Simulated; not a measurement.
# P_Ga in GaP (F-43m), charge +1, part 2 of 2

One charge state (+1) of a antisite in GaP (F-43m), run in a cell of 250 host atoms with 1 Ga taken out and 1 P put in.

Plane-wave PAW DFT, PBEsol; relaxation and single points of a defect supercell at fixed charge in a uniform background.

So far. Step 3 (Single point on the relaxed structure): The largest moments in the atoms' spheres: P127 0.11, P76 0.06, P116 0.06, P66 0.06, P68 0.06, P56 0.01 μB.

### 4. Single point on the relaxed structure

Level of this step: plane-wave PAW DFT, PBEsol; single point of a supercell at fixed charge in a uniform background; PAW set soft_1.

The energy is taken again at one point at (¼, ¼, ¼), on the same structure. This run also reports how far each state near the gap is spread, and the spin density at the nuclei.

The sampling is now one point at (¼, ¼, ¼).

File qp1_M1.quarter/input.yaml:

```yaml
crystal:
  checkpoint: "../qp1_M1.relax.run"
  host: checkpoint
total_charge: 1
basis:
  ecutwfc: 420
  xc_grid: 2
hamiltonian:
  xc: pbesol
  pseudopotentials: { kind: paw, paw: { folder: soft_1 }, xc_functional: pbe }
kpoints:
  mp_grid: { grid: [1, 1, 1], shift: [0.25, 0.25, 0.25] }
magnetization:
  spin_polarized: true
  initial_magnetization: 1
  spin_locking: { lock_magnetization: hard }
scf:
  occupations: { method: fixed }
  max_iter: 100
output:
  forces: true
  charged_corrections:
    epsilon: 10.63
    static_epsilon: 12.62
    defect_position: [0.4, 0.4, 0.6]
  eigenvalues: true
  eigenstates: { localisation: true }
  efg: {}
checkpoint:
  read: "../qp1_M1.relax.run"
  write: "../qp1_M1.quarter.run"
  compress: false
  write_wavefunctions: false
  write_every: 100000
```

Command:

```sh
> dft run input.yaml --threads 32 --pin off --max-ram 84787MiB --backend cuda --events-out ev --progress --plain --runs-dir out --max-vram 78GiB
```

Numbers of over 12 decimals in the logs are rounded to 6 here.

What it wrote:

```text
[...]
GPU FFT provider: cuFFT
GPU libraries: cuBLAS 13.8.1, cuFFT 12.4.0, cuSOLVER 12.3.2
[...]
Crystal: 250 atoms, lattice volume = 5027.823 Å³
Basis set: ecut = 420 eV, 98213 PW (Γ), exchange–correlation on 270×270×270 points (8 copies of the dense FFT grid, shifted against one another)
Bands: 1371, of which v1, the nominal top of the filled ones, is band 1121 counted from 1 (1120 counted from 0)
Symmetry: 1 space group operations
[...]
k-points: 1
[...]
GPU buffer pool allocated for 2460375 grid points (all kernels)
[...]
iter 1 solved again at ethr=2.34e-6 eV; its pass at ethr=3.10e-3 eV (dr2=5.25e-2 eV) is discarded
[...]
SCF iter   8: F=-557506.834199 eV  HF=-557506.834199 eV  |Δ(HF+E_count)|=   2.03e-8  Δρ=3.65e-7 (↑3.65e-7 ↓3.47e-7)  dr2=2.78e-8  dr2_m=4.10e-10  M=1.000 μB ∫|m|=1.107 μB  Hψ=15004
SCF 1 converged in 8 iterations: F = -557506.834199 eV  dr2 = 2.78e-8
[...]
SCF converged after 8 iterations
[...]
Magnetization: 1.0000 μB (1121.0000 up, 1120.0000 down)
Absolute magnetization: 1.1045 μB (∫|ρ↑−ρ↓|, with the PAW one-centre terms)
[...]
Per-site moments (μB) at R_I (Å): [(3.350354795404334e-5, 0.971096), (0.000244398, 0.971262), (5.336358999787587e-5, 0.971029), [... 6 left out ...]
Free energy (F): -557506.834199 eV
[...]
Internal energy: -557506.834199 eV  (E = F + TS)
E sigma→0 (E₀):  -557506.834199 eV
Fermi energy:    7.791155 (↑ 7.791155, ↓ 7.019230) eV
[...]
--- Forces (eV/Å), atoms counted from 1 ---
  atom   1  Ga     0.00001313    -0.00074000    -0.00187992
  atom   2  P     -0.00132991     0.00024678    -0.00235055
  [... 4 atoms left out ...]
  [... 244 more lines of this table ...]
  max |Σ_I F_I| component: 8.10e-5 eV/Å
--- PAW observables at the nuclei: V_zz in 10²¹ V/m², potentials from the cell's mean, atoms counted from 1 ---
  [...]
E_corr1          = +0.114192  (monopole, q²α_M/2εL)
[...]
--- Band table (eV) ---
[...]
```

Elapsed: 32 s, on 1 × NVIDIA GB200 with 32 threads of Arm Neoverse V2, shared host; peak memory 7.2 GiB; 10 min of CPU time.

In the SCF lines HF is the Harris–Foulkes energy and dr2 the Hartree energy of the density residual, in eV; the loop may stop once dr2 is under the threshold and the program's other checks hold. Hψ counts applications of the Hamiltonian.

Under PBEsol at one point at (¼, ¼, ¼) the largest force component on this structure is 0.13 eV/Å, so it isn't at rest in these settings.

From eigenstates.tsv, first k-point; energies on the run's zero. The participation number counts the atoms that a state is spread over, of 250; bands count from 0.

```
spin  band  energy (eV)  occupation  participation  largest share on  share
down  1114        6.642        1.00          176.2               P72   0.01
down  1115        6.670        1.00          174.8              P242   0.01
down  1116        6.741        1.00          193.1              P246   0.01
down  1117        6.741        1.00          192.9              P190   0.01
down  1118        7.019        1.00          189.2              P232   0.01
down  1119        7.019        1.00          189.1              P192   0.01
down  1120        7.957        0.00           16.2              P127   0.12
down  1121        8.465        0.00           41.1              P127   0.11
down  1122        8.473        0.00           47.6              P127   0.10
down  1123        8.474        0.00           48.2              P127   0.10
down  1124        8.647        0.00          221.9               P68   0.01
  up  1115        6.668        1.00          172.8              P242   0.01
  up  1116        6.739        1.00          192.0              P246   0.01
  up  1117        6.739        1.00          191.7              P190   0.01
  up  1118        7.017        1.00          188.5              P232   0.01
  up  1119        7.017        1.00          188.4              P192   0.01
  up  1120        7.791        1.00           15.0              P127   0.12
  up  1121        8.409        0.00           29.4              P127   0.14
  up  1122        8.421        0.00           33.6              P127   0.13
  up  1123        8.422        0.00           33.9              P127   0.13
  up  1124        8.639        0.00          220.3               P68   0.01
  up  1125        8.639        0.00          220.6               P76   0.01
```

Under PBEsol at one point at (¼, ¼, ¼), the highest filled state is spin up, spread over 15 of 250 atoms, and the lowest empty one, 0.17 eV above it, is spin down, spread over 16 of 250 atoms.

The largest moments in the atoms' spheres: P127 0.11, P76 0.07, P116 0.07, P68 0.07, P66 0.05, P156 0.01 μB.

Contact couplings A = (2/3) μ0 ge μB gN μN ρs / (2S h), for each element's most abundant magnetic isotope:

| atom | isotope | distance from the centre (Å) | contact spin density (e/Å³) | A (MHz) |
| --- | --- | --- | --- | --- |
| P127 | 31P | 0.00 | 11.0 | 2958.3 |
| P76 | 31P | 2.32 | 0.900 | 241.7 |
| P116 | 31P | 2.32 | 0.893 | 239.7 |
| P68 | 31P | 2.32 | 0.871 | 233.8 |
| P66 | 31P | 2.32 | 0.491 | 131.9 |
| Ga47 | 69Ga | 7.69 | 0.425 | 67.7 |
| Ga207 | 69Ga | 7.69 | 0.424 | 67.6 |
| Ga143 | 69Ga | 7.69 | 0.420 | 67.0 |
| Ga223 | 69Ga | 7.69 | 0.419 | 66.7 |
| Ga101 | 69Ga | 7.69 | 0.418 | 66.7 |

From the caveats of place-levels on the PBEsol run of this state at one point at (¼, ¼, ¼), each cut to its opening words:

- charge +1 (1 μB): how wide its charge is, is not read beside other atoms or cores, and a band state would take no correction

### 5. Results

```
charge                                                                 : +1
total moment                                                           : 1.00 μB, locked in the input
energy gained in the first finished relaxation of this state as set up : 2.44 eV, from the randomly displaced start
largest displacement from the ideal sites                              : 0.04 Å
neighbours of P127                                                     : P 2.32, P 2.32, P 2.32, P 2.32, Ga 3.85, Ga 3.85, Ga 3.85, Ga 3.85, Ga 3.85, Ga 3.85, Ga 3.85, Ga 3.85, Ga 3.85, Ga 3.85 Å
correction by place-levels, image charge and alignment (PBEsol)        : 0.09 eV
move of P127 off its site                                              : 0.00 Å
largest moment in an atom's sphere                                     : 0.11 μB on P127, 0.0 Å from the centre
highest filled state at the first k-point                              : spin up, spread over 15 of 250 atoms
lowest empty state at the first k-point                                : 0.17 eV above it, spin down, spread over 16 of 250 atoms
largest moment in an atom's sphere                                     : 0.11 μB on P127, 0.0 Å from the centre
largest contact hyperfine coupling                                     : 2958 MHz (31P, P127)
```

What this shows: At charge +1 the cell relaxes by 2.44 eV from its start (a figure that depends in part on that start) in its first finished relaxation; after the last one (PBEsol) atoms stand up to 0.04 Å from the ideal sites; at the first k-point the highest filled state is spread over 15 of 250 atoms and the lowest empty one lies 0.17 eV above it. place-levels (PBEsol) holds charge +1 at 1 μB, and puts (+2/+1) at 0.48 eV above the valence top, with a gap of 1.45 eV. The energy fell by 2.435 eV from the randomly displaced start; against the sites as typed, P68 ends farthest off, by 0.04 Å, once the mean shift is taken out. What this leaves open: one k-point off the zone centre stands for the whole zone; PBEsol makes the gap too small and tends to spread out bound carriers; force components of up to 0.13 eV/Å remain in a run at the final settings.

[Logs are printed without paths, hosts, clocks, repeated set-up lines and the standing remarks that a program may print on its own settings, such as how far it seeks lower states.]

[Hosts, paths, dates, database ids (printed as entryN), source tags and the programs' standing remarks are cut or masked in the printed files.]

[A defect's name tells the site on which it was built; relaxed atoms can leave that site.]

[For some hosts the program warned that the k-mesh of the response run may be too coarse for force constants and the static dielectric constant; such warnings are not shown here.]
